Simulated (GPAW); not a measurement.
## Li K ELNES/XANES of LiMoO2 (C2/m) from DFT

Aim: the near-edge shape at the Li K edge of LiMoO2 (C2/m), and what the core hole does to it.

Method: X-ray absorption from dipole matrix elements to empty bands, plane-wave PAW LDA, in GPAW 26.7.0.

**1. The structure**

The structure is monoclinic, space group C2/m (No. 12). The conventional cell has a = 10.522 Å, b = 3.111 Å, c = 4.996 Å, α = 90.00°, β = 98.93°, γ = 90.00°. Mo has 6 O at 2.13 to 2.19 Å nearest. Nearest to O lie 3 Mo at 2.17 to 2.19 Å and 3 Li at 2.18 to 2.31 Å. O has 3 Li at 1.99 to 2.15 Å and 3 Mo at 2.13 to 2.16 Å nearest. Li has 6 O at 2.15 to 2.18 Å nearest. Nearest to Li lie 6 O at 1.99 to 2.31 Å. Farther neighbours and most contacts between anions are not listed.

As a file:

```cif
data_structure
_symmetry_space_group_name_H-M 'P 1'
_symmetry_Int_Tables_number 1
_cell_length_a 5.4860
_cell_length_b 5.4860
_cell_length_c 4.9965
_cell_angle_alpha 98.565
_cell_angle_beta 98.565
_cell_angle_gamma 32.944
_cell_volume 80.79
loop_
_atom_site_label
_atom_site_type_symbol
_atom_site_fract_x
_atom_site_fract_y
_atom_site_fract_z
_atom_site_occupancy
Mo1 Mo 0.75302 0.75302 0.21654 1
Mo2 Mo 0.24698 0.24698 0.78346 1
O3 O 0.85940 0.85940 0.62908 1
O4 O 0.14060 0.14060 0.37092 1
O5 O 0.61383 0.61383 0.85859 1
O6 O 0.38617 0.38617 0.14141 1
Li7 Li 0.00000 0.00000 0.00000 1
Li8 Li 0.50000 0.50000 0.50000 1
```

**2. The field without a hole**

A plain self-consistent run shows whether there is a gap, which decides the set-up of the core-hole run.

File scf.py:

```python
import numpy as np
from ase import Atoms
from ase.parallel import parprint, paropen
from gpaw import GPAW, PW, FermiDirac, Mixer, MixerDif, setup_paths
from gpaw.test import gen
setup_paths.insert(0, '.')
gen('Li', name='nch1s', xcname='LDA', corehole=(1, 0, 0), write_xml=True)
from gpaw.mpi import world
world.barrier()

atoms = Atoms('Mo2O4Li2',
    cell=[[5.260868, -1.555547, 0],
     [5.260868, 1.555547, 0],
     [-0.775951, 0, 4.935877]],
    scaled_positions=[[0.753023, 0.753023, 0.216542],
     [0.246977, 0.246977, 0.783458],
     [0.859403, 0.859403, 0.629079],
     [0.140597, 0.140597, 0.370921],
     [0.613829, 0.613829, 0.858595],
     [0.386171, 0.386171, 0.141405],
     [0, 0, 0],
     [0.5, 0.5, 0.5]],
    pbc=True)
atoms.calc = calc = GPAW(legacy_gpaw=True, mode=PW(500), xc='LDA', setups={6: 'nch1s'},
    kpts={'size': (8, 8, 5), 'gamma': True}, occupations=FermiDirac(0.05),
    charge=0, mixer=Mixer(0.1, 5, 50), maxiter=150,
    convergence={'density': 0.0001}, txt='scf.txt')
energy = atoms.get_potential_energy() + calc.get_reference_energy()
ef = calc.get_fermi_level()
out = dict(energy=energy, fermi=ef, forces=atoms.get_forces().tolist())
parprint(f'all-electron energy {energy:.4f} eV, Fermi level {ef:.4f} eV')
ev = np.array([[calc.get_eigenvalues(k, s) for k in range(len(calc.get_ibz_k_points()))] for s in range(calc.get_number_of_spins())])
out['homo'], out['lumo'], out['counts'] = ev[ev < ef].max(), ev[ev > ef].min(), sorted(set((ev < ef).sum((0, 2)).tolist()))
out['filled'] = (ev[:, 0] < ef).sum(1).tolist()
import json
with paropen('out.json', 'w') as f:
    json.dump(out, f)
```

Command:

```sh
> OMP_NUM_THREADS=1 mpirun -n 4 gpaw python scf.py
```

Numbers of over 12 decimals in the logs are rounded to 6 here.

The log of the run:

```text
Input parameters:
  convergence: {density: 0.0001}
  kpts: {gamma: True,
         size: (8, 8, 5)}
  maxiter: 150
  mixer: {backend: pulay,
          beta: 0.1,
          method: separate,
          nmaxold: 5,
          weight: 50}
  mode: {ecut: 500.0,
         name: pw}
  occupations: {fixmagmom: False,
                name: fermi-dirac,
                width: 0.05}
  setups: {6: nch1s}

Initialize ...

[... PAW data sets ...]

Reference energy: -228550.475949  # eV

Spin-paired calculation

[... convergence settings ...]
Symmetries present (total): 4
  [... symmetry matrices ...]

320 k-points: 8 x 8 x 5 Monkhorst-Pack grid + [1/16,1/16,0.000000]
93 k-points in the irreducible part of the Brillouin zone
       k-points in crystal coordinates                weights
   0:     0.00000000    0.00000000    0.00000000          1/320
   1:     0.00000000    0.00000000    0.20000000          2/320
   2:     0.00000000    0.00000000    0.40000000          2/320
   3:     0.12500000   -0.12500000    0.00000000          2/320
   4:     0.12500000   -0.12500000    0.20000000          4/320
   5:     0.12500000   -0.12500000    0.40000000          4/320
   6:     0.12500000    0.00000000   -0.40000000          4/320
   7:     0.12500000    0.00000000   -0.20000000          4/320
   8:     0.12500000    0.00000000    0.00000000          4/320
   9:     0.12500000    0.00000000    0.20000000          4/320
          ...
  92:     0.50000000    0.50000000    0.40000000          2/320

Wave functions: Plane wave expansion
  Cutoff energy: 500.000 eV
  Number of coefficients (min, max): 2031, 2076
  Pulay-stress correction: 0.000000 eV/Ang^3 (de/decut=0.000000)
  Using FFTW library
  Wavefunction extrapolation:
    Improved wavefunction reuse through dual PAW basis

Occupation numbers: Fermi-Dirac:
  width: 0.0500  # eV

Eigensolver
   Davidson(niter=2)

Densities:
  Coarse grid: 30*30*27 grid
  Fine grid: 60*60*54 grid
  Total Charge: 0.000000

Density mixing:
  Method: separate
  Backend: pulay
  Linear mixing parameter: 0.1
  old densities: 5
  Width of damping distribution: 1.1
  Damping of long wavelength oscillations: 50

[... Hamiltonian set-up ...]
Number of atoms: 8
Number of atomic orbitals: 50
Number of bands in calculation: 37
Number of valence electrons: 54
Bands to converge: occupied

... initialized

Initializing position-dependent things.

Density initialized from atomic densities
Creating initial wave functions:
  37 bands from LCAO basis set

                     O
            Mo
                            O
          O        Li
                          Mo
                 O
       Li

Atomic positions and initial magnetic moments

Positions:
   0 Mo     7.755083    0.000000    1.068825    ( 0.0000,  0.0000,  0.0000)
   1 Mo     1.990702    0.000000    3.867052    ( 0.0000,  0.0000,  0.0000)
   2 O      8.554277    0.000000    3.105057    ( 0.0000,  0.0000,  0.0000)
   3 O      1.191508   -0.000000    1.830820    ( 0.0000,  0.0000,  0.0000)
   4 O      5.792319   -0.000000    4.237919    ( 0.0000,  0.0000,  0.0000)
   5 O      3.953466   -0.000000    0.697958    ( 0.0000,  0.0000,  0.0000)
   6 Li     0.000000    0.000000    0.000000    ( 0.0000,  0.0000,  0.0000)
   7 Li     4.872893    0.000000    2.467938    ( 0.0000,  0.0000,  0.0000)

Unit cell:
           periodic     x           y           z      points  spacing
  1. axis:    yes    5.260868   -1.555547    0.000000    30     0.0993
  2. axis:    yes    5.260868    1.555547    0.000000    30     0.0993
  3. axis:    yes   -0.775951    0.000000    4.935877    27     0.1828

  Lengths:   5.486024   5.486024   4.996497
  Angles:   98.564649  98.564649  32.944061

Effective grid spacing dv^(1/3) = 0.1492

iter:   1   -75.276703
iter:   2   -70.179299   -0.65  -0.99
iter:   3   -66.706191   -0.32  -1.12
iter:   4   -66.864162   -1.85  -1.43
iter:   5   -66.537912   -1.37  -1.43
iter:   6   -66.618266   -1.84  -2.21
iter:   7   -66.570778   -1.68  -2.04
iter:   8   -66.514379   -2.27  -2.10
iter:   9   -66.503546   -3.78  -2.54
iter:  10   -66.503394c  -4.05  -3.06
iter:  11   -66.503291c  -5.05  -3.25
iter:  12   -66.503254c  -5.34  -3.43
iter:  13   -66.503241c  -5.75  -3.60
iter:  14   -66.503241c  -6.87  -3.89
iter:  15   -66.503240c  -7.35  -4.08c
iter:  16   -66.503233c  -6.99  -4.20c
iter:  17   -66.503232c  -7.33  -4.57c
iter:  18   -66.503232c  -8.57c -4.72c

Converged after 18 iterations.

Dipole moment: (-0.000000, -0.000000, 0.000000) |e|*Ang

Energy contributions relative to reference atoms: (reference = -228550.475949)

Kinetic:        -20.422206
Potential:       +4.654437
External:        +0.000000
XC:             -50.137659
Entropy (-ST):   -0.024350
Local:           -0.585629
SIC:             +0.000000
--------------------------
Free energy:    -66.515407
Extrapolated:   -66.503232

Showing only first 2 kpts
 Kpt  Band  Eigenvalues  Occupancy
  0    25      7.01197    2.00000
  0    26      7.62204    2.00000
  0    27      8.48843    1.88441
  0    28      9.60479    0.00000

  1    25      7.07800    2.00000
  1    26      7.50206    2.00000
  1    27      8.38546    1.98448
  1    28      9.64448    0.00000

Fermi level: 8.62800

No gap
No difference between direct/indirect transitions

Forces in eV/Ang:
  0 Mo   -0.14633    0.00000   -0.68403
  1 Mo    0.14633    0.00000    0.68403
  2 O    -0.55981    0.00000   -0.38586
  3 O     0.55981    0.00000    0.38586
  4 O     0.90053    0.00000    0.65823
  5 O    -0.90053    0.00000   -0.65823
  6 Li    0.00000    0.00000    0.00000
  7 Li    0.00000    0.00000    0.00000
Scalar-relativistic atomic LDA calculation for Li (Lithium, Z=3)
Core hole in 1s state (1s occupation: 2.0)
300 radial gridpoints.
|------------------------------------------------|
|------------------------------------------------|
[... the atom generator's iteration count ...]

Energy contributions:
-------------------------
Kinetic:       +7.239206
XC:            -1.652020
Potential:    -12.922674
-------------------------
Total:         -7.335488

state      eigenvalue         ekin         rmax
-----------------------------------------------
1s^2.0 :    -1.878344     3.502985        0.365
2s^1.0 :    -0.105610     0.233235        3.124
2p^0.0 :    -0.041382     0.137004        3.898
-----------------------------------------------
(units: Bohr and Hartree)

Generating PAW setup
Kinetic energy of the core from tauc = 7.006868
Cutoffs:
rc(s)=2.000
rc(p)=2.000
rc(d)=2.000
rc(vbar)=1.800
rc(comp)=2.000
rc(nct)=2.000

Kinetic energy of the core states: 7.005971
Charge: 0.0
Core electrons: 2.0
Valence electrons: 1.0
Pseudo-core charge: 0.168869
Shape function alpha=2.500
Pseudo-electron charge 1.164086
state    eigenvalue         norm
--------------------------------
2s(1) :    -0.105610     0.995217
*s    :     0.894390
2p(0) :    -0.041382     0.995581
*p    :     0.958618
*d    :     0.000000
--------------------------------

Diagonalizing with gridspacing h=0.050

state   all-electron     PAW
-------------------------------
2s:      -0.105610    -0.105589
2p:      -0.041382    -0.041286
*d:                    0.026692
*f:                    0.061621
-------------------------------
all-electron energy -228616.9792 eV, Fermi level 8.6280 eV
```

The job ended after 2.2 min (4 MPI ranks of Arm Neoverse N1, shared host; peak memory 0.27 GiB; 8.9 min of CPU time).

The mesh shows no gap, so the system is treated as a metal and the core electron is put at the Fermi level (neutral cell).

**3. Spectrum without a core hole, Li atom 7**

Without a hole the spectrum is the empty density of states of the right symmetry on the absorber, weighted by matrix elements. It needs only the small cell and serves as the baseline. The data set with a hole of occupation 0 only carries the core orbital.

The absorber has 4 O at 2.15 Å and 2 O at 2.18 Å (octahedral, site symmetry 2/m).

File xas.py:

```python
import numpy as np
from ase import Atoms
from ase.parallel import parprint, paropen
from gpaw import GPAW, PW, FermiDirac, Mixer, MixerDif, setup_paths
from gpaw.test import gen
setup_paths.insert(0, '.')
gen('Li', name='nch1s', xcname='LDA', corehole=(1, 0, 0), write_xml=True)
from gpaw.mpi import world
world.barrier()

atoms = Atoms('Mo2O4Li2',
    cell=[[5.260868, -1.555547, 0],
     [5.260868, 1.555547, 0],
     [-0.775951, 0, 4.935877]],
    scaled_positions=[[0.753023, 0.753023, 0.216542],
     [0.246977, 0.246977, 0.783458],
     [0.859403, 0.859403, 0.629079],
     [0.140597, 0.140597, 0.370921],
     [0.613829, 0.613829, 0.858595],
     [0.386171, 0.386171, 0.141405],
     [0, 0, 0],
     [0.5, 0.5, 0.5]],
    pbc=True)
atoms.calc = calc = GPAW(legacy_gpaw=True, mode=PW(500), xc='LDA', setups={6: 'nch1s'},
    kpts={'size': (11, 11, 7), 'gamma': True}, occupations=FermiDirac(0.1),
    charge=0, mixer=Mixer(0.1, 5, 50), maxiter=150,
    convergence={'density': 0.0001}, txt='scf.txt')
energy = atoms.get_potential_energy() + calc.get_reference_energy()
ef = calc.get_fermi_level()
out = dict(energy=energy, fermi=ef, forces=atoms.get_forces().tolist())
parprint(f'all-electron energy {energy:.4f} eV, Fermi level {ef:.4f} eV')
ev = np.array([[calc.get_eigenvalues(k, s) for k in range(len(calc.get_ibz_k_points()))] for s in range(calc.get_number_of_spins())])
out['homo'], out['lumo'], out['counts'] = ev[ev < ef].max(), ev[ev > ef].min(), sorted(set((ev < ef).sum((0, 2)).tolist()))
out['filled'] = (ev[:, 0] < ef).sum(1).tolist()

from ase.units import Ha
from gpaw.xas import dipole_matrix_elements
nb = int(calc.get_number_of_electrons() / 2) + 61
top, nb = nb, nb + 8 + nb // 12
nscf = calc.fixed_density(kpts={'size': (7, 7, 4), 'gamma': True}, nbands=nb,
    convergence={'bands': top, 'eigenstates': 1e-5}, maxiter=60, txt='nscf.txt')
cell = atoms.cell.array
ops = [cell.T @ U.T @ np.linalg.inv(cell.T) for U in nscf.wfs.kd.symmetry.op_scc]
E = np.arange(-25, 34, 0.1)
fwhm = np.interp(E, [4, 25], [0.9, 3.5])
Y, X, zero, highest = 0, 0, 1e9, 1e9
for spin in range(nscf.get_number_of_spins()):
    wfs = nscf.wfs
    A = dipole_matrix_elements(wfs.setups[6])
    eps = np.zeros((wfs.kd.nibzkpts, nb))
    d = np.zeros((3, A.shape[1], wfs.kd.nibzkpts, nb), complex)
    for kpt in wfs.kpt_u:
        if kpt.s == spin and 6 in kpt.P_ani:
            eps[kpt.k] = kpt.eps_n * Ha
            d[:, :, kpt.k] = (kpt.weight * wfs.nspins / 2) ** 0.5 * np.inner(A, kpt.P_ani[6])
    world.sum(eps)
    world.sum(d)
    T = np.einsum('amkn,bmkn->abkn', d, d.conj()).real
    T = sum(np.einsum('ai,ijkn,bj->abkn', R, T, R) for R in ops) / len(ops)
    empty = eps > ef
    zero, highest = min(zero, eps[empty].min()), min(highest, eps[:, top - 1].min())
    lines = [(eps, T, empty)] if spin == 0 else lines + [(eps, T, empty)]
for eps, T, empty in lines:
    f = np.einsum('aakn->akn', T).reshape(3, -1)
    x = eps.ravel() - zero
    w = np.interp(x, E, fwhm) / 2.35482
    g = np.exp(-0.5 * ((E[:, None] - x) / w) ** 2) / (w * (2 * np.pi) ** 0.5)
    Y = Y + (f * empty.ravel()) @ g.T
    X = X + (f * ~empty.ravel()) @ g.T
out.update(E=E.round(2).tolist(), xas=Y.tolist(), xes=X.tolist(), zero=zero, valid=highest - zero, nk=len(eps), nb=nb)
for i in range(0, len(E), 10):
    parprint(f'{E[i]:7.2f}', *(f'{v:10.3e}' for v in Y[:, i]))
import json
with paropen('out.json', 'w') as f:
    json.dump(out, f)
```

Command:

```sh
> OMP_NUM_THREADS=1 mpirun -n 4 gpaw python xas.py
```

The log of the run:

```text
Input parameters:
  convergence: {density: 0.0001}
  kpts: {gamma: True,
         size: (11, 11, 7)}
  maxiter: 150
  mixer: {backend: pulay,
          beta: 0.1,
          method: separate,
          nmaxold: 5,
          weight: 50}
  mode: {ecut: 500.0,
         name: pw}
  occupations: {fixmagmom: False,
                name: fermi-dirac,
                width: 0.1}
  setups: {6: nch1s}

Initialize ...

[...]
*p    :     0.958618
*d    :     0.000000
--------------------------------

Diagonalizing with gridspacing h=0.050

state   all-electron     PAW
-------------------------------
2s:      -0.105610    -0.105589
2p:      -0.041382    -0.041286
*d:                    0.026692
*f:                    0.061621
-------------------------------
all-electron energy -228616.9918 eV, Fermi level 8.6143 eV
[...]
32.00  1.430e-03  1.466e-03  1.702e-03
  33.00  1.202e-03  1.476e-03  1.601e-03
[key lines of the parts left out:]
Converged after 15 iterations.
Dipole moment: (-0.000000, -0.000000, 0.000000) |e|*Ang
Free energy:    -66.550916
Fermi level: 8.61434
```

It took 6.5 min on 4 MPI ranks; peak memory 0.49 GiB.

The Li K spectrum, Li atom 7, no core hole (energy from the lowest empty level; intensity scaled to a mean of 1 over the first 20 eV; polarised curves are means over the symmetry-equivalent atoms):

| E (eV) | isotropic | ε ∥ x | ε ∥ y | ε ∥ z |
| --- | --- | --- | --- | --- |
| -2.0 | 0.00 | 0.00 | 0.00 | 0.00 |
| -1.4 | 0.00 | 0.00 | 0.00 | 0.00 |
| -0.8 | 0.00 | 0.00 | 0.00 | 0.00 |
| -0.2 | 0.00 | 0.00 | 0.00 | 0.00 |
| 0.4 | 0.02 | 0.02 | 0.02 | 0.02 |
| 1.0 | 0.06 | 0.07 | 0.05 | 0.07 |
| 1.6 | 0.15 | 0.18 | 0.10 | 0.17 |
| 2.2 | 0.34 | 0.38 | 0.27 | 0.37 |
| 2.8 | 0.30 | 0.36 | 0.30 | 0.26 |
| 3.4 | 0.11 | 0.19 | 0.08 | 0.07 |
| 4.0 | 0.11 | 0.20 | 0.07 | 0.07 |
| 4.6 | 0.21 | 0.21 | 0.18 | 0.24 |
| 5.2 | 0.39 | 0.34 | 0.30 | 0.53 |
| 5.8 | 0.53 | 0.51 | 0.37 | 0.71 |
| 6.4 | 0.66 | 0.63 | 0.52 | 0.84 |
| 7.0 | 0.78 | 0.66 | 0.77 | 0.92 |
| 7.6 | 0.88 | 0.69 | 0.96 | 0.98 |
| 8.2 | 0.98 | 0.76 | 1.03 | 1.17 |
| 8.8 | 1.23 | 1.02 | 1.08 | 1.58 |
| 9.4 | 1.72 | 1.89 | 1.29 | 1.98 |
| 10.0 | 2.31 | 3.26 | 1.69 | 1.97 |
| 10.6 | 2.73 | 4.02 | 2.32 | 1.85 |
| 11.2 | 2.84 | 3.55 | 3.04 | 1.93 |
| 11.8 | 2.75 | 2.63 | 3.49 | 2.11 |
| 12.4 | 2.55 | 1.88 | 3.45 | 2.31 |
| 13.0 | 2.26 | 1.34 | 3.00 | 2.43 |
| 13.6 | 1.89 | 1.00 | 2.29 | 2.37 |
| 14.2 | 1.48 | 0.85 | 1.55 | 2.04 |
| 14.8 | 1.12 | 0.81 | 0.98 | 1.55 |
| 15.4 | 0.86 | 0.82 | 0.67 | 1.08 |
| 16.0 | 0.69 | 0.78 | 0.54 | 0.75 |
| 16.6 | 0.59 | 0.66 | 0.51 | 0.58 |
| 17.2 | 0.53 | 0.53 | 0.53 | 0.51 |
| 17.8 | 0.51 | 0.47 | 0.56 | 0.49 |
| 18.4 | 0.51 | 0.48 | 0.57 | 0.48 |
| 19.0 | 0.51 | 0.55 | 0.54 | 0.45 |
| 19.6 | 0.52 | 0.64 | 0.49 | 0.44 |
| 20.2 | 0.54 | 0.73 | 0.46 | 0.44 |
| 20.8 | 0.57 | 0.79 | 0.45 | 0.48 |
| 21.4 | 0.61 | 0.82 | 0.46 | 0.54 |
| 22.0 | 0.64 | 0.81 | 0.50 | 0.61 |
| 22.6 | 0.67 | 0.78 | 0.56 | 0.67 |
| 23.2 | 0.69 | 0.73 | 0.63 | 0.71 |
| 23.8 | 0.69 | 0.69 | 0.67 | 0.71 |
| 24.4 | 0.68 | 0.65 | 0.70 | 0.68 |
| 25.0 | 0.65 | 0.63 | 0.70 | 0.63 |
| 25.6 | 0.62 | 0.62 | 0.68 | 0.57 |
| 26.2 | 0.60 | 0.62 | 0.64 | 0.53 |
| 26.8 | 0.57 | 0.62 | 0.60 | 0.50 |
| 27.4 | 0.55 | 0.62 | 0.55 | 0.49 |
| 28.0 | 0.53 | 0.60 | 0.50 | 0.49 |
| 28.6 | 0.51 | 0.58 | 0.46 | 0.49 |
| 29.2 | 0.49 | 0.56 | 0.43 | 0.48 |
| 29.8 | 0.47 | 0.53 | 0.41 | 0.48 |
| 30.4 | 0.45 | 0.49 | 0.39 | 0.47 |
| 31.0 | 0.43 | 0.44 | 0.38 | 0.46 |
| 31.6 | 0.40 | 0.39 | 0.37 | 0.44 |

Main maxima below 24 eV (height): 2.5 eV (0.38), 11.1 eV (2.84) and 23.6 eV (0.69). A K edge sees empty p states on the absorber.

The same matrix elements for filled bands give the Li K emission of Li atom 7 (ground-state approximation; energy from the lowest empty level, largest value 1):

| E (eV) | emission |
| --- | --- |
| -24.00 | 0.00 |
| -23.25 | 0.00 |
| -22.50 | 0.00 |
| -21.75 | 0.00 |
| -21.00 | 0.00 |
| -20.25 | 0.07 |
| -19.50 | 0.19 |
| -18.75 | 0.07 |
| -18.00 | 0.00 |
| -17.25 | 0.00 |
| -16.50 | 0.00 |
| -15.75 | 0.00 |
| -15.00 | 0.00 |
| -14.25 | 0.00 |
| -13.50 | 0.00 |
| -12.75 | 0.00 |
| -12.00 | 0.00 |
| -11.25 | 0.00 |
| -10.50 | 0.00 |
| -9.75 | 0.00 |
| -9.00 | 0.00 |
| -8.25 | 0.11 |
| -7.50 | 0.60 |
| -6.75 | 1.00 |
| -6.00 | 0.61 |
| -5.25 | 0.41 |
| -4.50 | 0.33 |
| -3.75 | 0.09 |
| -3.00 | 0.00 |
| -2.25 | 0.03 |
| -1.50 | 0.02 |
| -0.75 | 0.01 |
| 0.00 | 0.01 |
| 0.75 | 0.00 |
| 1.50 | 0.00 |
| 2.25 | 0.00 |
| 3.00 | 0.00 |

Emission maxima: -19.6 eV (0.19) and -6.8 eV (1.00).

(Part 1 of 4 ends here.)

[Banner, clock and machine lines of the logs are left out without a mark of their own.]

[Logs are printed without paths, hosts, clocks, repeated set-up lines and the standing remarks that a program may print on its own settings, such as how far it seeks lower states.]

[Hosts, paths, dates, database ids (printed as entryN), source tags and the programs' standing remarks are cut or masked in the printed files.]

[Lists of maxima count a maximum above −3 eV only where it reaches 4 % of the highest in the window and stands out from its surroundings by 2 % of it (1.5 % where it reaches 55 %); shoulders and weaker maxima are passed over, and of the rest the first, up to two pre-edge ones and the few strongest are named.]
